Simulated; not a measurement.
## Monolayer GeS, strain -1 %: surface electronic structure

How far below the vacuum do the levels of monolayer GeS, strain -1 % lie, and where along the normal do they sit?

Program: an electronic-structure code. Level of theory: DFT, PBEsol, plane-wave PAW, scalar-relativistic; PAW set soft_1. Results are calculated unless marked as measured.

Most raw output is cut from this account.

## 1. The starting structure

It takes space group Pnma (No. 62, orthorhombic). Conventional cell: a = 10.481 Å, b = 3.646 Å, c = 4.299 Å, α = 90.00°, β = 90.00°, γ = 90.00°. Nearest to Ge lie 3 S at 2.44 to 2.45 Å. Nearest to S lie 3 Ge at 2.44 to 2.45 Å. Farther neighbours and most contacts between anions are not listed.

## 2. The crystal that the slab is cut from

The crystal itself, as given and without relaxation, is the reference for what the surface changes.

input.yaml

```yaml
crystal:
  lattice:
    - [10.481, 0.0, 0.0]
    - [0.0, 3.646, 0.0]
    - [0.0, 0.0, 4.299]
  atoms:
    - { symbol: Ge, position: [0.8779, 0.75, 0.8723] }
    - { symbol: Ge, position: [0.6221, 0.25, 0.3723] }
    - { symbol: Ge, position: [0.3779, 0.75, 0.6277] }
    - { symbol: Ge, position: [0.1221, 0.25, 0.1277] }
    - { symbol: S, position: [0.1505, 0.75, 0.4977] }
    - { symbol: S, position: [0.3495, 0.25, 0.9977] }
    - { symbol: S, position: [0.6505, 0.75, 0.0023] }
    - { symbol: S, position: [0.8495, 0.25, 0.5023] }
kpoints:
  mp_grid: { grid: [4, 8, 6] }
scf:
  occupations: { method: fermi_dirac, width: 0.02 }
  n_extra_bands: 12
hamiltonian:
  xc: pbesol
  pseudopotentials: { kind: paw, paw: { folder: soft_1 }, xc_functional: pbe }
output:
  forces: true
  stress: true
  dos:
    projected: true
    de: 0.05
    e_range: [-30, 12]
    nscf_kmesh: { grid: [4, 12, 10] }
```

Started as:

```sh
$ dft run input.yaml --threads 4 --pin off --max-ram 11264MiB --backend cpu --events-out ev --progress --plain --runs-dir out
```

The job ended after 10 s (4 threads of Intel Xeon 6975P-C (Granite Rapids), shared host; peak memory 0.81 GiB).

Numbers from this step:

| Item | Value |
| --- | --- |
| free energy | -20556.0038 eV |
| Fermi energy | 7.979 eV |
| symmetry operations | 8 |
| pressure | -0.9689 GPa |
| gap on the k-mesh | 1.053 eV |
| zero of energy | valence-band maximum |
| share of occupied states in no projected shell | 0.0041 of the occupied states in the window |

Maxima picked by a test of local sharpness, so broad peaks and shoulders can be missing; peaks within 0.45 eV of a curve's cut are left out. Valence peaks, by row, the first 40 of 41 rows:

| photon energy (eV) | binding energy (eV) | height (% of the maximum within 13 eV) | main shell | its share (%) |
| --- | --- | --- | --- | --- |
| 21.2 | 8.214 | 25.32 | S 3p | 87.82 |
| 21.2 | 3.614 | 80.89 | S 3p | 76.83 |
| 21.2 | 2.814 | 88.84 | S 3p | 80.87 |
| 21.2 | 2.264 | 100 | S 3p | 83.73 |
| 21.2 | 1.164 | 77.28 | S 3p | 77.3 |
| 40.8 | 24.36 | 396.3 | Ge 3d | 99.86 |
| 40.8 | 12.66 | 100 | S 3s | 91.71 |
| 40.8 | 8.214 | 39.83 | Ge 4s | 58.39 |
| 40.8 | 3.614 | 33.27 | S 3p | 60.55 |
| 40.8 | 2.814 | 35.6 | S 3p | 65.43 |
| 40.8 | 2.264 | 39.3 | S 3p | 69.08 |
| 40.8 | 1.164 | 37.95 | S 3p | 51.03 |
| 40.8 | 0.6142 | 28.54 | S 3p | 50.12 |
| 1254 | 24.36 | 1252 | Ge 3d | 99.96 |
| 1254 | 12.66 | 100 | S 3s | 86.06 |
| 1254 | 8.214 | 58.41 | Ge 4s | 72.01 |
| 1254 | 3.614 | 36.03 | S 3p | 48.55 |
| 1254 | 2.864 | 37.61 | S 3p | 53.35 |
| 1254 | 2.264 | 41.23 | S 3p | 57.16 |
| 1254 | 1.764 | 35.4 | S 3p | 43.26 |
| 1254 | 1.164 | 45.71 | S 3p | 36.78 |
| 1254 | 0.5642 | 35.73 | Ge 4s | 44.15 |
| 1487 | 24.36 | 995.1 | Ge 3d | 99.95 |
| 1487 | 12.66 | 100 | S 3s | 86.34 |
| 1487 | 8.214 | 59.73 | Ge 4s | 74.67 |
| 1487 | 3.614 | 33 | S 3p | 44.43 |
| 1487 | 2.864 | 34.19 | S 3p | 49.2 |
| 1487 | 2.264 | 37.33 | S 3p | 52.93 |
| 1487 | 1.764 | 33.13 | S 3p | 38.74 |
| 1487 | 1.164 | 43.57 | Ge 4s | 37.33 |
| 1487 | 0.5642 | 34.44 | Ge 4s | 48.56 |
| 5415 | 24.36 | 138.8 | Ge 3d | 99.68 |
| 5415 | 12.66 | 100 | S 3s | 86.36 |
| 5415 | 8.214 | 82.56 | Ge 4s | 88.19 |
| 5415 | 4.614 | 18.08 | Ge 4s | 36.59 |
| 5415 | 3.614 | 19.32 | Ge 4p | 35.59 |
| 5415 | 2.864 | 19.17 | Ge 4p | 33.06 |
| 5415 | 2.214 | 21.06 | Ge 4s | 40.51 |
| 5415 | 1.664 | 26.01 | Ge 4s | 64 |
| 5415 | 1.114 | 38.75 | Ge 4s | 69.25 |

The spectra weight each projected shell by its atomic cross section (Dirac–Hartree–Slater) and angular factor, for linear light with the analyser at 0° from the polarisation. Broadening, on top of any smearing of the DOS itself: a Gaussian of 0.1 eV and a Lorentzian of 0.1 eV plus 0.03 times the binding energy (full widths), Fermi edge at 77 K. Curves are cut 10 eV under the photon energy, above any shell that the free atom's threshold puts out of reach, or at the lower edge of the window: 11.2 eV at 21.2 eV, 25.9 eV at 40.8 eV, 25.9 eV at 1253.6 eV, 25.9 eV at 1486.7 eV and 25.9 eV at 5414.7 eV. Dipole terms alone, which is rough above 3 keV; no background, satellites or final-state effects.

How the area divides among the shells (%):

| shell | 21.2 eV | 40.8 eV | 1253.6 eV | 1486.7 eV | 5414.7 eV |
| --- | --- | --- | --- | --- | --- |
| Ge 4s | 0.0 | 7.7 | 6.1 | 7.8 | 35.2 |
| Ge 4p | 20.9 | 4.9 | 3.1 | 3.6 | 6.2 |
| Ge 3d | 0.0 | 56.0 | 78.2 | 74.4 | 28.7 |
| S 3s | 0.0 | 19.6 | 8.1 | 9.7 | 27.0 |
| S 3p | 79.1 | 11.9 | 4.5 | 4.6 | 2.9 |

## 3. Relaxing the atoms

System of this step: GeS. The cell holds 4 atoms: 2 Ge and 2 S. Cell: a = 3.610 Å, b = 4.256 Å, c = 17.681 Å, α = 90.0°, β = 90.0°, γ = 90.0°. It derives from GeS. How the cell was made: sheets cut from a layered crystal; 1 sheet; biaxial strain (%): -1. Regions: L1, 2 atoms (1 S and 1 Ge); L2, 2 atoms (1 Ge and 1 S). Vacuum lies along c.

Levels and vacuum steps follow bond lengths, so the atoms are relaxed first. A dispersion term is on.

input.yaml

```yaml
crystal:
  lattice:
    - [3.60954, 0.0, 0.0]
    - [0.0, 4.25601, 0.0]
    - [0.0, 0.0, 17.6810398]
  atoms:
    - { symbol: Ge, position: [0.75, 0.6277, 0.575816802] }
    - { symbol: S, position: [0.25, 0.9977, 0.558981797] }
    - { symbol: S, position: [0.75, 0.4977, 0.441018203] }
    - { symbol: Ge, position: [0.25, 0.1277, 0.424183198] }
kpoints:
  mp_grid: { grid: [6, 6, 1] }
scf:
  occupations: { method: fermi_dirac, width: 0.02 }
  n_extra_bands: 8
hamiltonian:
  xc: pbesol
  pseudopotentials: { kind: paw, paw: { folder: soft_1 }, xc_functional: pbe }
  dispersion: d3bj
output:
  forces: true
  write_potential: true
  volumetric_format: []
relax:
  f_tol: 0.03
  max_steps: 45
```

Elapsed: 4.6 s, on 4 threads; peak memory 0.55 GiB; 16 s of CPU time.

Relaxation path:

| step | energy less that of the first step (eV) | largest force component (eV/Å) |
| --- | --- | --- |
| 1 | 0.0000 | 0.2567 |
| 2 | -0.0204 | 0.1506 |
| 3 | -0.0315 | 0.0204 |
| 4 | -0.0315 | 0.0206 |

The run keeps the 4 symmetry operations that it works with, so distortions that break them were not tested.

The atoms that moved most (Å):

| atom | dx | dy | dz | length |
| --- | --- | --- | --- | --- |
| Ge1 | 0.000 | -0.039 | -0.079 | 0.088 |
| Ge4 | 0.000 | -0.039 | 0.079 | 0.088 |
| S2 | 0.000 | 0.039 | 0.039 | 0.056 |
| S3 | 0.000 | 0.039 | -0.039 | 0.056 |

Final coordinates:

```xyz
4
Lattice="3.6095 0.0000 0.0000 0.0000 4.2560 0.0000 0.0000 0.0000 17.6810" Properties=species:S:1:pos:R:3
Ge    2.7072    2.6321   10.1025
S     0.9024    4.2856    9.9225
S     2.7072    2.1576    7.7585
Ge    0.9024    0.5041    7.5786
```

A gap read on the k-mesh alone can miss the band edges.

Numbers from this step:

* free energy: -10278.3418 eV
* Fermi energy: -0.4152 eV
* symmetry operations: 4
* gap on the k-mesh: 1.508 eV
* ionisation potential, upper face: 4.874 eV
* upper vacuum level less the lowest empty level (Kohn–Sham affinity): 3.366 eV
* ionisation potential, lower face: 4.874 eV

The relaxation ends 7.9 meV an atom lower, with a largest force component of 0.021 eV/Å.

## 4. Bands by layer

The main run: bands along the zone's path, the projected DOS and the planar potential.

input.yaml

```yaml
crystal:
  lattice:
    - [3.60954, 0.0, 0.0]
    - [0.0, 4.25601, 0.0]
    - [0.0, 0.0, 17.6810398]
  atoms:
    - { symbol: Ge, position: [0.75, 0.6184404767, 0.5713726699] }
    - { symbol: S, position: [0.25, 1.0069595233, 0.5611970006] }
    - { symbol: S, position: [0.75, 0.5069595233, 0.4388029994] }
    - { symbol: Ge, position: [0.25, 0.1184404767, 0.4286273301] }
kpoints:
  mp_grid: { grid: [8, 6, 1] }
scf:
  occupations: { method: fermi_dirac, width: 0.02 }
  n_extra_bands: 8
hamiltonian:
  xc: pbesol
  pseudopotentials: { kind: paw, paw: { folder: soft_1 }, xc_functional: pbe }
output:
  forces: true
  write_potential: true
  volumetric_format: []
  dos:
    projected: true
    de: 0.05
    e_range: [-30, 12]
    method: { smearing: { sigma: 0.12, scheme: gaussian } }
  eigenstates:
    kpoints:
      - [0.5, 0.0, 0.0]
      - [0.45833333, 0.0, 0.0]
      - [0.41666667, 0.0, 0.0]
      - [0.375, 0.0, 0.0]
      - [0.33333333, 0.0, 0.0]
      - [0.29166667, 0.0, 0.0]
      # [... 40 more points ...]
      - [0.5, 0.08333333, 0.0]
      - [0.5, 0.04166667, 0.0]
    e_range: [-8.0, 6.0]
    unfold:
      supercell_matrix: [[1, 0, 0], [0, 1, 0], [0, 0, 1]]
      layers:
        axis: 3
        edges: [0.202396, 0.431171, 0.466065, 0.533935, 0.568829, 0.797604]
```

Elapsed: 5.8 s, on 4 threads; peak memory 0.66 GiB; 21 s of CPU time.

Numbers from this step:

```yaml
free_energy: -10277.6718 eV
fermi_energy: -0.4819 eV
gap_on_the_k_mesh: 1.375 eV
share_of_occupied_states_in_no_projected_shell: 0.0045 of the occupied states in the window
ionisation_potential_upper_face: 4.768 eV
upper_vacuum_level_less_the_lowest_empty_level_kohn_sham_affinity: 3.501 eV
ionisation_potential_lower_face: 4.768 eV
gap_on_the_path: 1.267 eV
```

A(k,E), total over k along the path and E. Zero: valence-band maximum.

Ten even steps from '_' (0.02 eV⁻¹) to '@' (4.03 eV⁻¹), each cell a mean:
```
==::::--======----::::==--==@@@@**++--==++++++++==--==%%**++
::++====::----::::==++==++**++==--==++--::..::::====..::==::
++++##::::....::::..::----====--++==..____________----..--++
++++::====..........::====--====::__________________----::--
++--::::..::------::..........________________________==++**
..::..________..________________________________________....
____________________________________________________________
__________........____..::--::..::__________________________
__....::::::::::::--::--::..==++++--________________________
==++++==::..______..====----::....--==..__________....--====
--::::::----::::::==--::::....______--++========++++++==----
......::::::==++++--::----====--..__..::::::::::::..........
**++--::::::::........::++**++**++--::..____________..::++**
------::......::::::==++----++**##++++++..________::++++----
**++==----------------::::--....----..::==::....==++::::++**
..::==++====----==----::..________--::__::++++++--::--++::..
______..----====--::..____________..==::..::--::--++==..____
__________..----::__________________..++++++**++==::________
__________::::..::::__________________..::......____________
________::..______....______________________________________
______::..__________....____________________________________
____....______________....__________________________________
```
Columns: k along the path (Å⁻¹) from 0 to 3.22 (not evenly spaced); rows upwards: E (eV) from -7.01 to 3.81.

A(k,E), top over k along the path and E. Zero: valence-band maximum.

Ten even steps from '0' (0.01 eV⁻¹) to '9' (1.12 eV⁻¹), each cell a mean:
```
522333333223349965356665435866
254312222343455434532222441242
457221111123344353100000023135
442441111124434420000000003313
522223333321111000000000000355
121000111000000000000000000011
000000000000000000000000000000
000001121100221110000000000000
011233323323113443000000000000
456421000144321113410000112344
322223222322210000365555666433
111112344322233200123333221111
442222111001344443210000001244
222111111123225665541000024432
443222222221231122124211342244
113433223333100002101455312311
000123443210000000311122232000
000001332000000000034444310000
000002212200000000001110000000
000021000110000000000000000000
000210000011000000000000000000
001100000001100000000000000000
```
Columns: k along the path (Å⁻¹) from 0 to 3.22 (not evenly spaced); rows upwards: E (eV) from -7.01 to 3.81.

A(k,E), middle over k along the path and E. Zero: valence-band maximum.

Ten even steps from '0' (0.00 eV⁻¹) to '9' (0.77 eV⁻¹), each cell a mean:
```
311244423224336744345666433544
132323423553443324532222451131
335221122233222244100000034024
332431000123422320000000004312
322212222210110000000000000454
111000000000000000000000000011
000000000000000000000000000000
000001111000122210000000000000
011233222322115642000000000000
445310000133332112200000001244
321111111222221000244444444333
211111222212334310112222211112
753211110013676654310000001367
444311122357447997662000026644
885454433542342244125211453478
236765444444200004302445324732
001244444310000001521233465100
000001332000000000156666521000
000002212100000000012211000000
000010000110000000000000000000
000100000011000000000000000000
001000000001100000000000000000
```
Columns: k along the path (Å⁻¹) from 0 to 3.22 (not evenly spaced); rows upwards: E (eV) from -7.01 to 3.81.

Peaks of A(k,E) at the labelled points: for each region the eleven nearest the zero at most, each over 6 % of that point's highest, and the highest may be left out; weight and spread sum the levels within three half widths or 0.3 eV, so near peaks share levels. Peaks of the spectral function, the first 40 of 72 rows:

| point | weight on | E (eV) | A (1/eV) | weight near the peak | rms spread of levels (eV) |
| --- | --- | --- | --- | --- | --- |
| X | total | -3.29 | 3.362 | 2 | 0 |
| X | total | -2.39 | 3.411 | 2 | 0 |
| X | total | -1.05 | 3.308 | 2 | 0 |
| X | total | 1.71 | 3.441 | 2 | 0 |
| X | total | 2.45 | 3.481 | 2 | 0 |
| X | total | 3.71 | 3.298 | 2 | 0 |
| X | top | -3.29 | 0.711 | 0.421 | 0 |
| X | top | -2.39 | 0.753 | 0.439 | 0 |
| X | top | -1.05 | 0.904 | 0.55 | 0 |
| X | top | 1.69 | 0.933 | 0.545 | 0 |
| X | top | 2.45 | 0.877 | 0.499 | 0 |
| X | top | 3.71 | 0.984 | 0.6 | 0 |
| X | middle | -3.29 | 0.946 | 0.57 | 0 |
| X | middle | -2.39 | 0.797 | 0.466 | 0 |
| X | middle | -1.05 | 0.637 | 0.383 | 0 |
| X | middle | 1.71 | 0.432 | 0.247 | 0 |
| X | middle | 2.45 | 0.5 | 0.289 | 0 |
| X | middle | 3.71 | 0.469 | 0.284 | 0 |
| Γ | total | -4.37 | 2.073 | 3 | 0.431 |
| Γ | total | -3.91 | 2.03 | 2 | 0.235 |
| Γ | total | -3.13 | 1.837 | 1 | 0 |
| Γ | total | -1.89 | 2.301 | 2 | 0.139 |
| Γ | total | -1.71 | 2.293 | 2 | 0.139 |
| Γ | total | -0.17 | 1.699 | 1 | 0 |
| Γ | total | 1.57 | 1.708 | 1 | 0 |
| Γ | total | 2.85 | 1.801 | 1 | 0 |
| Γ | total | 3.73 | 1.995 | 2 | 0.304 |
| Γ | top | -4.95 | 0.511 | 0.593 | 0.291 |
| Γ | top | -4.37 | 0.61 | 0.776 | 0.405 |
| Γ | top | -3.93 | 0.415 | 0.501 | 0.227 |
| Γ | top | -3.13 | 0.331 | 0.171 | 0 |
| Γ | top | -1.89 | 0.586 | 0.494 | 0.138 |
| Γ | top | -0.17 | 0.558 | 0.334 | 0 |
| Γ | top | 1.57 | 0.553 | 0.33 | 0 |
| Γ | top | 2.85 | 0.356 | 0.189 | 0 |
| Γ | top | 3.73 | 0.489 | 0.551 | 0.302 |
| Γ | middle | -4.95 | 0.405 | 0.395 | 0.289 |
| Γ | middle | -4.37 | 0.384 | 0.646 | 0.451 |
| Γ | middle | -3.91 | 0.48 | 0.423 | 0.231 |
| Γ | middle | -3.13 | 0.397 | 0.221 | 0 |

The DOS has structure finer than the step of the table below, so its rows give means over 1 eV, whole bins alone (the curve runs from -26.1 to 5.16 eV). Peaks (eV: height): total -24.2: 82.4; S 3p -3.9: 2.41, -2.7: 3.09, -2.1: 2.51, -0.5: 2.01; Ge 4p 2.8: 2.51, 3.6: 3.06, 4.3: 2.29, 4.7: 2.40; Ge 4s -8.0: 2.64, -7.0: 0.826, -1.4: 0.589, -1.1: 0.756; S 3s -13.8: 1.01, -13.3: 1.21, -12.5: 3.52.

DOS against E, zero at the valence-band maximum; means over each step; values in states/eV/cell:

| E (eV) | total | S 3p | Ge 4p | Ge 4s | S 3s | Ge 3d |
| --- | --- | --- | --- | --- | --- | --- |
| -25 | 0.117 | 1.1e-4 | 1.3e-5 | 0 | 6.7e-5 | 0.117 |
| -24 | 19.9 | 0.0159 | 0.00171 | 1.2e-4 | 0.00724 | 19.9 |
| -23 | 0 | 0 | 0 | 0 | 0 | 0 |
| -22 | 0 | 0 | 0 | 0 | 0 | 0 |
| -21 | 0 | 0 | 0 | 0 | 0 | 0 |
| -20 | 0 | 0 | 0 | 0 | 0 | 0 |
| -19 | 0 | 0 | 0 | 0 | 0 | 0 |
| -18 | 0 | 0 | 0 | 0 | 0 | 0 |
| -17 | 0 | 0 | 0 | 0 | 0 | 0 |
| -16 | 0 | 0 | 0 | 0 | 0 | 0 |
| -15 | 0.0181 | 3.2e-4 | 0.00180 | 0.00539 | 0.0106 | 0 |
| -14 | 0.919 | 0.0266 | 0.151 | 0.206 | 0.532 | 4.9e-4 |
| -13 | 2.14 | 0.0403 | 0.364 | 0.202 | 1.52 | 0.00459 |
| -12 | 0.927 | 0.00607 | 0.138 | 0.0354 | 0.742 | 0.00268 |
| -11 | 0 | 0 | 0 | 0 | 0 | 0 |
| -10 | 0 | 0 | 0 | 0 | 0 | 0 |
| -9 | 0.0423 | 0.0140 | 7.0e-4 | 0.0270 | 4.4e-4 | 0 |
| -8 | 2.51 | 0.748 | 0.0925 | 1.50 | 0.155 | 0.00106 |
| -7 | 0.853 | 0.259 | 0.0352 | 0.411 | 0.144 | 6.1e-4 |
| -6 | 0.470 | 0.140 | 0.0228 | 0.198 | 0.106 | 2.8e-4 |
| -5 | 1.05 | 0.570 | 0.322 | 0.0971 | 0.0515 | 8.8e-4 |
| -4 | 2.70 | 1.68 | 0.803 | 0.143 | 0.0436 | 0.00328 |
| -3 | 2.70 | 1.87 | 0.671 | 0.0795 | 0.0486 | 0.00335 |
| -2 | 2.24 | 1.64 | 0.421 | 0.120 | 0.0226 | 0.00266 |
| -1 | 2.62 | 1.32 | 0.708 | 0.509 | 0.0323 | 0.00119 |
| 0 | 0.810 | 0.472 | 0.160 | 0.150 | 0.0109 | 5.4e-4 |
| 1 | 0.0890 | 0.00932 | 0.0632 | 0.00110 | 0.0108 | 0 |
| 2 | 1.95 | 0.288 | 1.33 | 0.0500 | 0.169 | 5.6e-4 |
| 3 | 3.15 | 0.608 | 1.96 | 0.0790 | 0.174 | 9.4e-4 |
| 4 | 3.23 | 0.783 | 1.89 | 0.0553 | 0.0849 | 9.6e-4 |

Simulated valence spectra by photon energy, shown to 13 eV, since a deeper line would dwarf them at some energies; the 100 % can be that line's tail at the edge; this run's widths, added to any smearing of the DOS itself: Gaussian 0.45 eV, Lorentzian 0.2 eV plus 0.05 an eV of depth. The intensity by binding energy, zero at the valence-band maximum; values in % of the maximum within 13 eV:

| binding energy (eV) | 21.2 eV | 40.8 eV | 60 eV | 1486.7 eV | 5950 eV |
| --- | --- | --- | --- | --- | --- |
| -1.0 | 2.51 | 3.32 | 3.49 | 3.03 | 1.86 |
| -0.5 | 5.16 | 6.32 | 6.36 | 5.21 | 3.63 |
| 0.0 | 22.9 | 26.3 | 25.5 | 19.8 | 15.7 |
| 0.5 | 65.3 | 73.6 | 68.5 | 56.2 | 46.4 |
| 1.0 | 71.1 | 80.0 | 73.0 | 63.0 | 53.0 |
| 1.5 | 68.8 | 74.3 | 69.6 | 54.2 | 41.7 |
| 2.0 | 77.2 | 78.4 | 78.9 | 45.5 | 24.5 |
| 2.5 | 99.3 | 99.3 | 99.6 | 55.3 | 26.4 |
| 3.0 | 85.0 | 85.2 | 83.2 | 50.2 | 25.5 |
| 3.5 | 92.6 | 92.7 | 88.7 | 56.9 | 30.6 |
| 4.0 | 84.1 | 85.3 | 80.5 | 54.9 | 31.9 |
| 4.5 | 54.2 | 57.1 | 53.0 | 39.4 | 25.1 |
| 5.0 | 34.2 | 39.7 | 36.5 | 29.9 | 21.4 |
| 5.5 | 15.2 | 23.6 | 21.5 | 21.2 | 18.6 |
| 6.0 | 11.2 | 24.9 | 22.2 | 25.6 | 26.3 |
| 6.5 | 9.93 | 24.9 | 22.2 | 27.1 | 29.2 |
| 7.0 | 14.5 | 37.6 | 33.2 | 42.1 | 48.1 |
| 7.5 | 20.7 | 53.4 | 47.1 | 62.4 | 75.1 |
| 8.0 | 26.5 | 66.4 | 58.8 | 79.8 | 99.3 |
| 8.5 | 15.1 | 38.2 | 34.5 | 46.4 | 56.8 |
| 9.0 | 5.17 | 14.7 | 13.8 | 18.1 | 19.6 |
| 9.5 | 2.43 | 9.00 | 8.74 | 11.1 | 10.2 |
| 10.0 | 1.51 | 8.00 | 7.77 | 9.85 | 7.99 |
| 10.5 | 1.07 | 8.96 | 8.40 | 10.8 | 8.28 |
| 11.0 | 0.819 | 12.3 | 10.8 | 14.1 | 11.0 |
| 11.5 | - | 21.8 | 17.6 | 23.6 | 19.3 |
| 12.0 | - | 51.9 | 39.2 | 53.4 | 46.3 |
| 12.5 | - | 95.4 | 70.4 | 96.8 | 86.1 |

Maxima picked by a test of local sharpness, so broad peaks and shoulders can be missing; peaks within 0.45 eV of a curve's cut are left out. Valence peaks, by row:

| photon energy (eV) | binding energy (eV) | height (% of the maximum within 13 eV) | main shell | its share (%) |
| --- | --- | --- | --- | --- |
| 21.2 | 7.963 | 26.69 | S 3p | 91.19 |
| 21.2 | 3.663 | 95.19 | S 3p | 76.79 |
| 21.2 | 2.563 | 100 | S 3p | 83.48 |
| 21.2 | 1.113 | 71.34 | S 3p | 73.77 |
| 40.8 | 24.21 | 454.2 | Ge 3d | 99.82 |
| 40.8 | 12.61 | 98.48 | S 3s | 87.49 |
| 40.8 | 7.963 | 66.96 | Ge 4s | 44.69 |
| 40.8 | 6.113 | 25.15 | S 3p | 35.6 |
| 40.8 | 3.713 | 95.34 | S 3p | 74.63 |
| 40.8 | 2.563 | 100 | S 3p | 81.46 |
| 40.8 | 1.063 | 80.17 | S 3p | 64.07 |
| 60 | 24.21 | 905.4 | Ge 3d | 99.92 |
| 60 | 12.61 | 72.6 | S 3s | 86.79 |
| 60 | 7.963 | 59.28 | S 3p | 44.84 |
| 60 | 3.663 | 90.85 | S 3p | 87.82 |
| 60 | 2.563 | 100 | S 3p | 91.11 |
| 1487 | 24.21 | 1033 | Ge 3d | 99.94 |
| 1487 | 12.66 | 100 | S 3s | 81.58 |
| 1487 | 7.963 | 80.4 | Ge 4s | 70.35 |
| 1487 | 3.713 | 59.31 | S 3p | 48.41 |
| 1487 | 2.613 | 56.23 | S 3p | 58.03 |
| 1487 | 1.013 | 63.16 | Ge 4s | 36.95 |
| 5950 | 24.21 | 143.9 | Ge 3d | 99.62 |
| 5950 | 12.66 | 89.33 | S 3s | 82.79 |
| 5950 | 7.963 | 100 | Ge 4s | 86.92 |
| 5950 | 3.813 | 32.94 | Ge 4p | 35.55 |
| 5950 | 2.663 | 27.31 | Ge 4p | 32.95 |
| 5950 | 1.013 | 53.14 | Ge 4s | 67.48 |

[end of part 1 of 2]

[Logs are printed without paths, hosts, clocks, repeated set-up lines and the standing remarks that a program may print on its own settings, such as how far it seeks lower states.]

[Hosts, paths, dates, database ids (printed as entryN), source tags and the programs' standing remarks are cut or masked in the printed files.]

[Maps of the electrostatic potential energy from the program leave out the sawtooth potential of an applied field or a dipole correction, so their vacuum need not be flat; work functions include it.]
